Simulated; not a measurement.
# Effective band structure of VIr3, part 2 of 2

Wanted: the spectral function A(k,E) of VIr3 along the parent's path. Spin–orbit coupling is left out of the bands unless a step names it.

DFT, r2SCAN, plane-wave PAW, default files, scalar-relativistic.

So far: Starting point; Effective bands.

### 2. Effective bands (continued)

The DOS has structure finer than the step of the table below, so its rows give means over 1 eV, whole bins alone (the curve runs from -12.1 to 7.38 eV). Peaks (eV: height): total -2.7: 7.71, 0.7: 6.14, 1.4: 6.50, 1.8: 6.40; Ir 5d -6.2: 4.67, -4.0: 4.62, -2.7: 6.03, -1.4: 4.27; V 3d -2.6: 1.22, -1.2: 1.18, 0.7: 3.69, 1.8: 3.19; Ir 6s -7.5: 0.833, -6.6: 0.982, -3.6: 0.303, 4.3: 0.314; V 4s -6.6: 0.414, -1.2: 0.219, 4.6: 0.0904.

* holds the states left over by the projection beside any projected weight of its own, shared among the starred shells. DOS against E, zero at the Fermi level; means over each step; values in states/eV/cell:

```csv
E (eV),total,Ir 5d,V 3d,Ir 6s,V 4s,Ir 6p*,V 4p*
-11,0.00684,1.1e-4,0,0.00509,0.00161,2.0e-5,6.9e-6
-10,0.182,0.00476,1.6e-4,0.136,0.0390,0.00157,6.1e-4
-9,0.388,0.0289,0.00199,0.285,0.0635,0.00561,0.00254
-8,0.956,0.275,0.0269,0.571,0.0637,0.0123,0.00697
-7,2.72,1.74,0.200,0.594,0.163,0.0234,0.00821
-6,4.98,4.01,0.357,0.413,0.141,0.0463,0.0179
-5,3.58,3.08,0.256,0.113,0.0407,0.0689,0.0244
-4,4.72,3.93,0.383,0.209,0.0508,0.107,0.0371
-3,4.86,3.73,0.694,0.241,0.0425,0.114,0.0383
-2,4.61,3.30,0.916,0.147,0.0612,0.138,0.0437
-1,4.01,2.77,0.784,0.116,0.129,0.158,0.0502
0,2.45,1.28,1.02,0.0447,0.0273,0.0517,0.0165
1,5.50,2.54,2.77,0.0903,0.0334,0.0561,0.0184
2,3.94,1.81,1.85,0.155,0.0426,0.0603,0.0201
3,1.22,0.413,0.303,0.253,0.0731,0.135,0.0451
4,1.04,0.261,0.142,0.277,0.0685,0.216,0.0720
5,1.02,0.178,0.0874,0.274,0.0859,0.294,0.0978
6,0.848,0.0994,0.0430,0.219,0.0749,0.309,0.103
```

This run's widths, added to any smearing of the DOS itself: Gaussian 0.45 eV, Lorentzian 0.2 eV plus 0.03 an eV of depth. Intensity against binding energy, zero at the Fermi level; values in % of the maximum within 13 eV:

```csv
binding energy (eV),21.2 eV,60 eV,1253.6 eV,1486.7 eV,5950 eV
-1,2.26,2.27,2.25,2.25,2.25
0,20.3,21.4,19.7,19.7,19.5
1,68.6,71.5,67.0,66.9,66.6
2,82.7,85.0,81.3,81.2,80.9
3,87.1,84.8,88.3,88.4,88.7
4,89.6,82.5,93.5,93.7,94.4
5,71.9,65.4,75.4,75.6,76.1
6,84.6,77.3,89.3,89.6,91.2
7,40.2,37.2,43.2,43.3,45.6
8,9.93,9.13,11.7,11.8,14.1
9,2.99,2.76,3.95,3.99,5.29
10,1.42,1.32,1.90,1.92,2.56
11,0.826,0.770,0.940,0.945,1.08
12,-,0.536,0.624,0.626,0.673
```

Maxima picked by a test of local sharpness, so broad peaks and shoulders can be missing; peaks within 0.45 eV of a curve's cut are left out. Valence peaks, by row:

```csv
photon energy (eV),binding energy (eV),height (% of the maximum within 13 eV),main shell,its share (%)
21.2,6.1,85.07,Ir 5d,95.31
21.2,3.95,89.85,Ir 5d,94.88
21.2,2.7,100,Ir 5d,89.99
21.2,1.6,86.64,Ir 5d,88.02
60,6.1,77.79,Ir 5d,88.19
60,3.95,82.76,Ir 5d,87.14
60,2.65,100,Ir 5d,75.92
60,1.6,88.94,Ir 5d,72.55
1254,6.1,89.92,Ir 5d,97.2
1254,3.95,93.72,Ir 5d,98.04
1254,2.7,100,Ir 5d,96.99
1254,1.6,85.2,Ir 5d,96.48
1487,6.1,90.23,Ir 5d,97.39
1487,3.95,94,Ir 5d,98.29
1487,2.7,100,Ir 5d,97.53
1487,1.6,85.09,Ir 5d,97.14
5950,6.15,92.04,Ir 5d,95.4
5950,3.95,94.7,Ir 5d,97.76
5950,2.7,100,Ir 5d,97.72
5950,1.6,84.7,Ir 5d,97.78
```

Shapes are the site's partial DOS without matrix elements, which overweights lines from ligand s bands. Intensity against emission energy less the core level's binding energy, zero at the Fermi level; read off at these points; values in % of the unpolarised maximum:

```csv
emission energy less the core level's binding energy (eV),Ir L-beta5,V L-alpha
-12.00,15.8,0.372
-11.50,18.0,0.433
-11.00,20.6,0.514
-10.50,23.8,0.628
-10.00,27.6,0.801
-9.50,32.2,1.09
-9.00,37.8,1.61
-8.50,44.4,2.75
-8.00,52.0,5.57
-7.50,60.2,11.4
-7.00,68.8,22.0
-6.50,77.0,33.8
-6.00,84.4,36.0
-5.50,90.4,32.8
-5.00,95.0,31.7
-4.50,98.2,36.2
-4.00,99.8,42.9
-3.72,100.0,45.5
-3.50,99.8,49.4
-3.00,98.2,73.5
-2.50,95.0,95.6
-2.00,90.0,98.9
-1.72,86.6,100.0
-1.50,83.5,98.9
-1.00,75.7,83.6
-0.50,67.2,54.6
0.00,58.4,28.0
0.50,50.1,9.05
1.00,42.6,3.17
```

ELF in the ac plane at fractional y = 0.000, with atoms of Ir and V within 0.2 Å of it. It is the smooth field of the valence electrons, not physical close to the nuclei.

Ten even steps from '_' (0.09) to '@' (0.75), each cell a mean:
```
@@@@**..__..::::::..__::%%@@
@@%%==__..--::::::::....++%%
--::..::--------------....::
____..--====++++++====--..__
__..----==##%%%%%%**==--::..
::::----**%%%%##%%%%++--::::
::::::--**%%**==##%%++--::::
::::----**%%##**%%%%++--::::
..::----++##%%%%%%##==----..
____::--==++******====--..__
......::--------------::__..
##**--..::----::----....==**
@@@@**..__::::::::..__::%%@@
@@@@##..__..::::::____--@@@@
```
Columns run along a (3.8 Å), rows up along c (3.8 Å). Atoms in or near the plane, at fractional coordinates: Ir at (0.50, 0.50), V at (0.00, 0.00).

Electrostatic potential energy in the ac plane at fractional y = 0.000, with atoms of Ir and V within 0.2 Å of it. With pseudopotentials it is smooth inside the atoms' cores, unlike the true potential.

Values in eV, 14 rows by 14 columns, each cell a mean:
```
 -3  -7  -8   6  19  24  26  26  25  23  17   1  -9  -6
 -9  -9  -2  13  21  24  24  24  24  23  20   8  -6  -9
 -2   2  12  19  21  20  18  17  19  21  21  18   8   1
 16  18  20  21  18   9   1  -3   2  13  19  21  20  17
 23  23  23  19   8 -12 -26 -30 -23  -5  13  21  23  23
 26  25  23  16  -5 -31 -43 -46 -42 -23   2  19  24  25
 26  26  23  13 -11 -38 -47 -47 -46 -30  -3  17  24  26
 26  25  23  15  -7 -34 -45 -47 -43 -26   1  18  24  26
 24  24  23  18   4 -20 -34 -38 -31 -12   9  20  24  24
 19  20  21  21  16   4  -7 -11  -5   8  18  21  21  19
  4   7  15  20  21  18  15  13  16  19  21  19  13   6
 -9  -7   2  15  21  23  23  23  23  23  20  12  -2  -8
 -5  -8  -7   7  20  24  25  26  25  23  18   2  -9  -7
  1  -5  -9   4  19  24  26  26  26  23  16  -2  -9  -3
```
Columns run along a (3.8 Å; values clipped at the 3rd and 97th percentile), rows up along c (3.8 Å). Atoms in or near the plane, at fractional coordinates: Ir at (0.50, 0.50), V at (0.00, 0.00).

Valence density in the ac plane at fractional y = 0.000, with atoms of Ir and V within 0.2 Å of it. It is the smooth field of the valence electrons, not physical close to the nuclei.

Values in e/Å³, 14 rows by 14 columns, each cell a mean:
```
12  9  3  1  0  0  0  0  0  0  0  1  5 10
 6  4  1  0  0  0  0  0  0  0  0  1  2  5
 1  1  1  0  0  0  1  1  1  0  0  0  1  1
 0  0  0  0  1  1  1  2  1  1  0  0  0  0
 0  0  0  0  1  3  4  5  4  2  1  0  0  0
 0  0  0  1  2  5  8  8  7  4  1  1  0  0
 0  0  0  1  2  6  9  9  8  5  2  1  0  0
 0  0  0  1  2  6  8  9  8  4  1  1  0  0
 0  0  0  1  1  3  6  6  5  3  1  0  0  0
 0  0  0  0  1  1  2  2  2  1  1  0  0  0
 1  1  0  0  0  1  1  1  1  0  0  0  0  1
 4  3  1  0  0  0  0  0  0  0  0  1  1  3
11  8  3  1  0  0  0  0  0  0  0  1  4  9
15 11  4  1  0  0  0  0  0  0  0  1  6 12
```
Columns run along a (3.8 Å), rows up along c (3.8 Å). Atoms in or near the plane, at fractional coordinates: Ir at (0.50, 0.50), V at (0.00, 0.00).

Recipe: projected DOS times atomic cross section and asymmetry factor (unpolarised light, 45° from the beam), occupied states only, Fermi edge at 300 K, a Lorentzian width of 0.2 eV growing by 0.03 eV per eV of binding energy, and a resolution of 0.45 eV. Curves are cut 10 eV under the photon energy, above any shell that the free atom's threshold puts out of reach, or at the lower edge of the window: 11.2 eV at 21.2 eV, 12.2 eV at 60 eV, 12.2 eV at 1253.6 eV, 12.2 eV at 1486.7 eV and 12.2 eV at 5950 eV. A star in tables and legends marks shells that hold the states left over by the projection (2.4 % of the filled ones), a stand-in for orbitals that the files don't project on. Matrix elements of the solid and inelastic losses aren't modelled, nor non-dipole terms, which matter above 3 keV.

Share of each shell in the spectrum's area (%), by photon energy:

```csv
shell,21.2 eV,60 eV,1253.6 eV,1486.7 eV,5950 eV
Ir 6s,0.2,0.1,1.4,1.5,3.6
Ir 5d,92.2,81.2,96.5,96.9,95.6
V 3d,7.4,18.5,1.5,1.1,0.1
```

Cross sections used, in Mb an electron:

```csv
shell,21.2 eV,60 eV,1253.6 eV,1486.7 eV,5950 eV
Ir 6s,0.068,0.013,3.8e-4,2.9e-4,2.7e-5
Ir 5d,4.0,0.98,0.0029,0.0021,7.8e-5
V 3d,2.0,1.3,2.6e-4,1.4e-4,4.7e-7
```

States with weight above 0.08 nearest the zero at Γ of the zone, within the window kept, -8.7 to 2.5 eV (levels that the program groups as degenerate share a row):

```csv
E (eV),"weight, total",spin
-6.79,0.15,down
-6.79,0.15,up
-2.92,2.69,down
-2.92,2.69,up
-0.44,1.74,down
-0.44,1.74,up
1.87,0.18,down
1.87,0.18,up
2.32,0.21,down
2.32,0.21,up
```

States with weight above 0.08 nearest the zero at X of the zone, within the window kept, -8.7 to 2.5 eV (levels that the program groups as degenerate share a row):

```csv
E (eV),"weight, total",spin
-0.44,0.09,down
-0.44,0.09,up
1.33,0.33,down
1.33,0.33,up
1.87,0.61,down
1.87,0.61,up
2.05,1.00,down
2.05,1.00,up
2.31,1.00,down
2.31,1.00,up
```

States with weight above 0.08 nearest the zero at U of the zone, within the window kept, -8.7 to 2.5 eV (levels that the program groups as degenerate share a row):

```csv
E (eV),"weight, total",spin
-1.43,0.14,down
-1.43,0.14,up
-0.32,0.54,down
-0.32,0.54,up
0.80,0.22,down
0.80,0.22,up
0.94,0.29,down
0.94,0.29,up
1.58,0.69,down
1.58,0.69,up
```

States with weight above 0.08 nearest the zero at K of the zone, within the window kept, -8.7 to 2.5 eV (levels that the program groups as degenerate share a row):

```csv
E (eV),"weight, total",spin
-1.43,0.14,down
-1.43,0.14,up
-0.32,0.54,down
-0.32,0.54,up
0.80,0.22,down
0.80,0.22,up
0.94,0.29,down
0.94,0.29,up
1.58,0.69,down
1.58,0.69,up
```

The starting moments died away, so the state found is non-magnetic. At the Fermi level the DOS is 1.81 states/eV a cell, and on the broadened curves Ir 5d holds 59 % of the total there.

### 3. Results

| Quantity | Value |
| --- | --- |
| least gap of the main run, on its meshes and path | under 0.05 eV or none |
| weight of the stored levels near the edges (6 eV each way at most) held by levels of under half a state | 36 %, in 17.8 levels a point |
| strongest listed peak within 13 eV of the zero, at 1486.7 eV | 2.7 eV binding, mostly Ir 5d |
| strongest listed peak within 13 eV of the zero, at 21.2 eV | 2.7 eV binding, mostly Ir 5d |
| Ir 5d centre of the filled part | -3.83 eV (7.9 states an atom) |

In VIr3, 42 % of the unfolded weight of the stored levels near the edges (6 eV each way at most) lies in levels of weight 0.8 or more, which follow one band of the small cell, and 36 % in levels under 0.5 (counting the strongest levels, 40 or so a point); close or degenerate levels can share a band's weight without a visible splitting, and the cell has no clear gap on its mesh. At 21.2 eV the valence spectrum has its highest listed peaks within 10.8 eV at 1.6 eV (Ir 5d), 2.7 eV (Ir 5d), 4.0 eV (Ir 5d) and 6.1 eV (Ir 5d). At 1486.7 eV the valence spectrum has its highest listed peaks within 11.8 eV at 1.6 eV (Ir 5d), 2.7 eV (Ir 5d), 4.0 eV (Ir 5d) and 6.1 eV (Ir 5d). The shell named is the one with most of the intensity, cross sections included, not always the one with most states there. Spin–orbit coupling is left out, which matters for the heavy atoms here. The small cell is a construct: the lattice that results if the sites told apart by the superstructure are taken as alike. No such crystal need exist. Point labels of the unfolded spectra are those of the small cell's ideal zone; band tables of other cells use their own zones, and a strained cell shifts the points a little. In an ordered cell, fractional weights come from the new period, which folds the small cell's bands onto each other and mixes them.

The run (SCF, states at listed k-points, bands and DOS, r2SCAN, spin-polarised, VIr3, 4 atoms, k-mesh 10×10×10, cutoff 500 eV, dense mesh 12×12×12) took 1.9 min on 2 threads of Arm Neoverse N1, shared host.

[Logs are printed without paths, hosts, clocks, repeated set-up lines and the standing remarks that a program may print on its own settings, such as how far it seeks lower states.]

[Hosts, paths, dates, database ids (printed as entryN), source tags and the programs' standing remarks are cut or masked in the printed files.]

[Maps of the electrostatic potential energy from the program leave out the sawtooth potential of an applied field or a dipole correction, so their vacuum need not be flat; work functions include it.]
